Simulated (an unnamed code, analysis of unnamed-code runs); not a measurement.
## Li2ZnCl4 (Fd-3m):H_i (bond centre, by Cl), thermodynamic levels from a 56-atom cell

Aim: at which Fermi levels does H_i (bond centre, by Cl) in Li2ZnCl4 (Fd-3m) change its charge? The model is a cell of 56 host atoms with 1 H put in.

Main program and level: unnamed code; place-levels on PBEsol runs: charge-transition levels and formation energies with image-charge correction and potential alignment at the atomic sites; PAW set soft_1.

## (1) Set-up

The cell holds 57 atoms: 16 Li, 8 Zn, 32 Cl and 1 H. Its edges and angles: a = 10.232 Å, b = 10.232 Å, c = 10.232 Å, α = 90.0°, β = 90.0°, γ = 90.0°. It derives from Li2ZnCl4 (space group Fd-3m). Nearest the centre at fractional (0.314, 0.686, 0.686): H57 at 0.00 Å, Zn22 at 1.14 Å, Cl26 at 1.14 Å, Cl50 at 2.86 Å, Cl54 at 2.86 Å, Cl34 at 2.86 Å, Li1 at 3.30 Å, Li6 at 3.30 Å.

Screening for the image-charge correction: ε∞ = 3.24, ε0 = 8.04, from a response run on this crystal (DFPT, PBEsol) at that run's own cell.

The cell's shortest repeat is 10.2 Å.

## (2) Charge states

Levels follow from differences of total energies between charge states, each relaxed by itself.

Each atom starts 0.05 Å or so off its site in a random direction: a symmetric start keeps its symmetry, and would miss off-centre moves and Jahn–Teller distortions. Forces are taken at the zone centre alone. The cell holds 1 electron fewer than the neutral one, with a uniform background that keeps it neutral on the whole.

The sampling was tested on the host first: at the k-points planned (1x1x1 Gamma-centred) its energy lies 0.006 eV an atom from the dense-mesh value, under the bound of 0.02 eV set for this test; that bounds the host's error, not the defect's.

One of the inputs; charge, spin and start change from state to state.

The input, qp1.relax_smeared/input.yaml:

```yaml
crystal:
  lattice:
    - [10.23227833, 0.0, 0.0]
    - [0.0, 10.23227833, 0.0]
    - [0.0, 0.0, 10.23227833]
  atoms:
    - { symbol: Li, position: [0.375, 0.375, 0.625] }
    - { symbol: Li, position: [0.375, 0.875, 0.125] }
[... 3 atom lines left out ...]
    - { symbol: Li, position: [0.375, 0.625, 0.375] }
[... 5 atom lines left out ...]
    - { symbol: Li, position: [0.625, 0.625, 0.625] }
    - { symbol: Li, position: [0.125, 0.375, 0.875] }
[... 2 atom lines left out ...]
    - { symbol: Li, position: [0.625, 0.875, 0.875] }
[... 1 atom line left out ...]
    - { symbol: Zn, position: [0.0, 0.5, 0.5] }
    - { symbol: Zn, position: [0.5, 0.0, 0.5] }
    - { symbol: Zn, position: [0.5, 0.5, 0.0] }
[... 1 atom line left out ...]
    - { symbol: Zn, position: [0.25, 0.75, 0.75] }
[... 3 atom lines left out ...]
    - { symbol: Cl, position: [0.37837204, 0.62162796, 0.62162796] }
[... 2 atom lines left out ...]
    - { symbol: Cl, position: [0.37162796, 0.37162796, 0.87162796] }
    - { symbol: Cl, position: [0.37162796, 0.87162796, 0.37162796] }
[... 3 atom lines left out ...]
    - { symbol: Cl, position: [0.37837204, 0.87837204, 0.87837204] }
[... 6 atom lines left out ...]
    - { symbol: Cl, position: [0.12837204, 0.37162796, 0.62837204] }
[... 2 atom lines left out ...]
    - { symbol: Cl, position: [0.62837204, 0.87162796, 0.62837204] }
[... 1 atom line left out ...]
    - { symbol: Cl, position: [0.12837204, 0.62837204, 0.37162796] }
[... 1 atom line left out ...]
    - { symbol: Cl, position: [0.62837204, 0.62837204, 0.87162796] }
[... 1 atom line left out ...]
    - { symbol: Cl, position: [0.12162796, 0.87837204, 0.62162796] }
[... 3 atom lines left out ...]
    - { symbol: Cl, position: [0.12162796, 0.62162796, 0.87837204] }
[... 2 atom lines left out ...]
    - { symbol: H, position: [0.314138, 0.685862, 0.685862] }
  host:
    repeats: [1, 1, 1]
    atoms:
      - { symbol: Li, position: [0.375, 0.375, 0.625] }
      - { symbol: Li, position: [0.375, 0.875, 0.125] }
      # ... 54 more atoms of the perfect host
total_charge: 1
basis:
  ecutwfc: 420
  xc_grid: 2
hamiltonian:
  xc: pbesol
  pseudopotentials: { kind: paw, paw: { folder: soft_1 }, xc_functional: pbe }
kpoints:
  mp_grid: { grid: [1, 1, 1] }
scf:
  occupations: { method: fermi_dirac, width: 0.01 }
  max_iter: 100
output:
  forces: true
  charged_corrections:
    epsilon: 3.24
    static_epsilon: 8.04
    defect_position: [0.314138, 0.685862, 0.685862]
relax:
  f_tol: 0.01
  max_steps: 80
  random_displacement: { amplitude: 0.05, seed: 4230 }
checkpoint:
  write: "../qp1.relax_smeared.run"
  compress: false
  write_wavefunctions: true
  write_every: 100000
```

Command:

```
dft run input.yaml --threads 4 --pin off --max-ram 7536MiB --backend cpu --events-out ev --progress --plain --runs-dir out
```

The run of this state that the levels use, under PBEsol:

The input, qp1.point/input.yaml:

```yaml
crystal:
  checkpoint: "../qp1.relax_smeared.run"
  host: checkpoint
total_charge: 1
basis:
  ecutwfc: 420
  xc_grid: 2
hamiltonian:
  xc: pbesol
  pseudopotentials: { kind: paw, paw: { folder: soft_1 }, xc_functional: pbe }
kpoints:
  mp_grid: { grid: [1, 1, 1] }
scf:
  occupations: { method: fermi_dirac, width: 0.01 }
  max_iter: 100
output:
  forces: true
  eigenvalues: true
  charged_corrections:
    epsilon: 3.24
    static_epsilon: 8.04
    defect_position: [0.314138, 0.685862, 0.685862]
  eigenstates: { localisation: true }
  populations: true
  band_densities: [{ bands: [v1, v1] }, { bands: [c1, c1] }]
  write_density: true
  write_potential: true
  volumetric_format: npy
  elf: true
checkpoint:
  read: "../qp1.relax_smeared.run"
  write: "../qp1.point.run"
  compress: false
  write_wavefunctions: false
  write_every: 100000
```

Relaxations under PBEsol at the zone centre alone; times on 4 threads of Arm Neoverse N1, shared host:

```
charge  moment (μB)  occupations    outcome  steps  largest displacement against the far atoms (Å)     time
     0            1  fermi-dirac  converged      7                                            0.54  2.5 min
    +1            0  fermi-dirac  converged     24                                            1.51  3.8 min
```

Single points under PBEsol at the zone centre alone; times on 4 threads of Arm Neoverse N1, shared host:

```
charge  moment (μB)  occupations    outcome   time
     0            1  fermi-dirac  converged   28 s
    +1            0  fermi-dirac  converged  9.6 s
```

Distances (Å) from H57 to the nearest atoms after relaxation with PBEsol:

```
charge  moment (μB)       1.       2.       3.       4.       5.       6.
     0            1  Cl 1.58  Zn 1.71  Cl 3.09  Cl 3.09  Cl 3.09  Li 3.40
    +1            0  Cl 1.35  Cl 2.02  Zn 2.84  Li 3.02  Cl 3.10  Cl 3.10
```

## (3) Placing the levels, PBEsol

A charged cell interacts with its images and the background, and its potential has another zero than the host's. place-levels removes the first by a point-charge model, screened by the static dielectric constant since the ions have relaxed around the charge, and the second by comparing potentials at atoms far from the defect.

The host is a run of the defect-free crystal in the same cutoffs, grids and k-points, so that basis and sampling errors cancel in part in the differences. Its band edges come from a run of the primitive cell that searches the zone for them. Chemical potentials are energies per atom of H (H2 molecule), run with the same functional and cutoff.

The input, levels.point.yaml:

```yaml
host:
  run: host.point.run
  levels_from: { run: edges.point.run }
states: [q0_M1.point.run, qp1.point.run]
geometry_from:
  q0_M1.point.run: q0_M1.relax_smeared.run
  qp1.point.run: qp1.relax_smeared.run
  host.point.run: host.relax.run
chemical_potentials:
  H:
    energy: -15.609228
    dataset: "<sha256 of the dataset>"
epsilon: 3.24
static_epsilon: 8.04
vertical:
  - { from: qp1.point.run, to: qp1.point_neutral.run }
```

Command:

```
dft place-levels levels.point.yaml -- --threads 4 --pin off --max-ram 7536MiB
```

Numbers of over 12 decimals in the logs are rounded to 6 here.

What it wrote:

```text
[... repeated set-up lines and file paths are left out, and long positions are rounded to six places ...]
(+1/0) 3.191 eV above the valence edge, 1.002 eV under the conduction edge
formation energy of charge +1: -0.999 eV with the Fermi level at the valence edge
formation energy of charge 0: +2.192 eV with the Fermi level at the valence edge
vertical +1 to 0: no energy, since no alignment is typed
  the change from vertical[0].from (qp1.point.run) to vertical[0].to (qp1.point_neutral.run): by its potential at epsilon 3.24 it stands at 0.104 0.924 0.924, with an rms radius of about 6.4 Å (3.9 3.6 3.6 Å across the planes of the cell's vectors); [...]
  edges by pbesol of host.levels_from (edges.point.run), its mesh sampled to repeats of 36.18 Å (the valence edge -0.009 eV and the conduction edge -0.003 eV from those of the host's own run), gap 4.193 eV; the host is sampled to repeats of 10.23 Å
  the defect's cells are sampled to repeats of 10.23 Å, like sampling
  charge +1: -63545.1441 eV with its correction of +0.201 eV, at epsilon 8.04, aligned at sites: -0.0469 eV, mean over 24 atomic sites at or beyond 5.12 Å from the defect at [0.3141, 0.6859, 0.6859], with +0.017443 for the charge's moments and without [...]
  charge 0: +0.000 eV for its dipole among its images, +0.000 omitted
  of states[1] (qp1.point.run): it parts from the run at its places by a charge that spreads by about 3.9 Å along one vector (1.8 Å or more is wide), by its potential at epsilon 3.24, taken for that of held ions (one typed too small widens it), where the cell [...]
  of states[0] (q0_M1.point.run): its only k-point is the zone centre, where a defect's energies can be off by tenths of an eV or more: see "From the zone centre to a mesh" in the quickstart; [...]
  of vertical[0].from (qp1.point.run): its only k-point is the zone centre, where a defect's energies can be off by tenths of an eV or more: see "From the zone centre to a mesh" in the quickstart; [...]
  of vertical[0].to (qp1.point_neutral.run): its only k-point is the zone centre, where a defect's energies can be off by tenths of an eV or more: see "From the zone centre to a mesh" in the quickstart
```

Run time: 0.35 s. Hardware: 4 threads of Arm Neoverse N1, shared host.

Levels between the charges placed, in eV above the valence top:

```
        gap (eV)  (+1/0)
PBEsol      4.19    3.19
```

Corrections by state:

```
charge  moment (μB)  image terms and alignment (eV)  band filling (eV)  ε used  over the lowest of its charge, as the program ranks them, band filling apart (eV)
    +1          0.0                           0.201                  -    8.04                                                                              0.000
     0          1.0                           0.000                  -       -                                                                              0.000
```

The charged structures listed were also run neutral, and place-levels reads from each pair, by the potential or the spins, how wide the charge is by which they differ; that can be the carrier of either run.

```
charge  rms radius (Å)  spread where it is widest against the cell (Å)  wide from (Å)  reading
    +1             6.4                                            3.87           1.77     wide
```

The neutral runs of these pairs need not share the spin of the lowest neutral state, and very wide values only mean spread over the cell.

From the program's caveats on the states, each cut to its opening words:

- charge +1: it parts from the run at its places by a charge that spreads by about 3.9 Å along one vector (1.8 Å or more is wide), by its potential at epsilon 3.24, taken [...]
- charge +1, 0 (1 μB): its only k-point is the zone centre, where a defect's energies can be off by tenths of an eV or more
- charge +1: its alignment with the host at atomic sites is doubtful: the mean over the far sites moves by -0.0717 eV from their farther parts to their nearer, more than [...]
- charge +1: the far atoms show a dipole or second moment of the defect's charge, for which the correction takes or leaves out 0.075 eV: further moments aren't read, and [...]
- charge 0 (1 μB): its displacements don't fall off away from the defect: farther atoms stand 0.019 Å off the host's places

Chemical potentials of the elements' reference phases, run alike. Formation energies (elemental references), with the Fermi level at the valence top and at the conduction bottom (gap 4.19 eV):

```
charge  at valence top (eV)  at conduction bottom (eV)  correction included (eV)
    +1                -1.00                       3.19                      0.20
     0                 2.19                       2.19                      0.00
```

Fermi level (eV), lowest formation energy (eV) and a bar from the least value:
```
     0.00      -1.00 
     0.38      -0.62 ####
     0.76      -0.24 #######
     1.14       0.14 ###########
     1.52       0.52 ##############
     1.90       0.91 ##################
     2.29       1.29 ######################
     2.67       1.67 #########################
     3.05       2.05 #############################
     3.43       2.19 ##############################
     3.81       2.19 ##############################
     4.19       2.19 ##############################
```

## (4) Results

| Item | Value |
| --- | --- |
| gap of the host | 4.19 eV (PBEsol) |
| level (plus 1/0) | 3.19 eV above the valence top |
| lowest of the charges placed, just above the valence top (0.02 eV) | +1 |
| lowest of the charges placed, just below the conduction bottom (0.02 eV) | 0 |
| lowest formation energy at mid-gap of the charges run, elemental references | 1.10 eV |

Of the charges placed (0 and +1), the lowest changes at 3.19 eV (+1/0) above the valence top, in a gap of 4.19 eV. Charges above +1 and below 0 were not placed, so these runs say nothing of levels that involve them. States placed: +1 at 0 μB; 0 at 1 μB. Other spin states or structures, where not listed, weren't placed. At charge +1 the atom put in ends up to 0.9 Å from its starting place, so the name tells the start alone and the levels can join different sites. H is taken at its element; compounds, which aren't counted here, bound the chemical potentials and would shift these formation energies. The program doubts the alignment of potentials for at least one state, a sign that the cell is small. Limits: sampling at the zone centre alone can move energies of charged and open-shell states by tenths of an eV or more in cells of this size; PBEsol makes the gap too small and tends to spread out bound carriers; where a gas molecule sets a chemical potential or the host's formation energy, its binding is uncorrected.

[Logs are printed without paths, hosts, clocks, repeated set-up lines and the standing remarks that a program may print on its own settings, such as how far it seeks lower states.]

[Hosts, paths, dates, database ids (printed as entryN), source tags and the programs' standing remarks are cut or masked in the printed files.]

[Where a table of states has a column of steps, it counts the stored structures, which are thinned; the runs took as many ionic steps or more.]

[A defect's name tells the site on which it was built; relaxed atoms can leave that site.]

[For some hosts the program warned that the k-mesh of the response run may be too coarse for force constants and the static dielectric constant; such warnings are not shown here.]
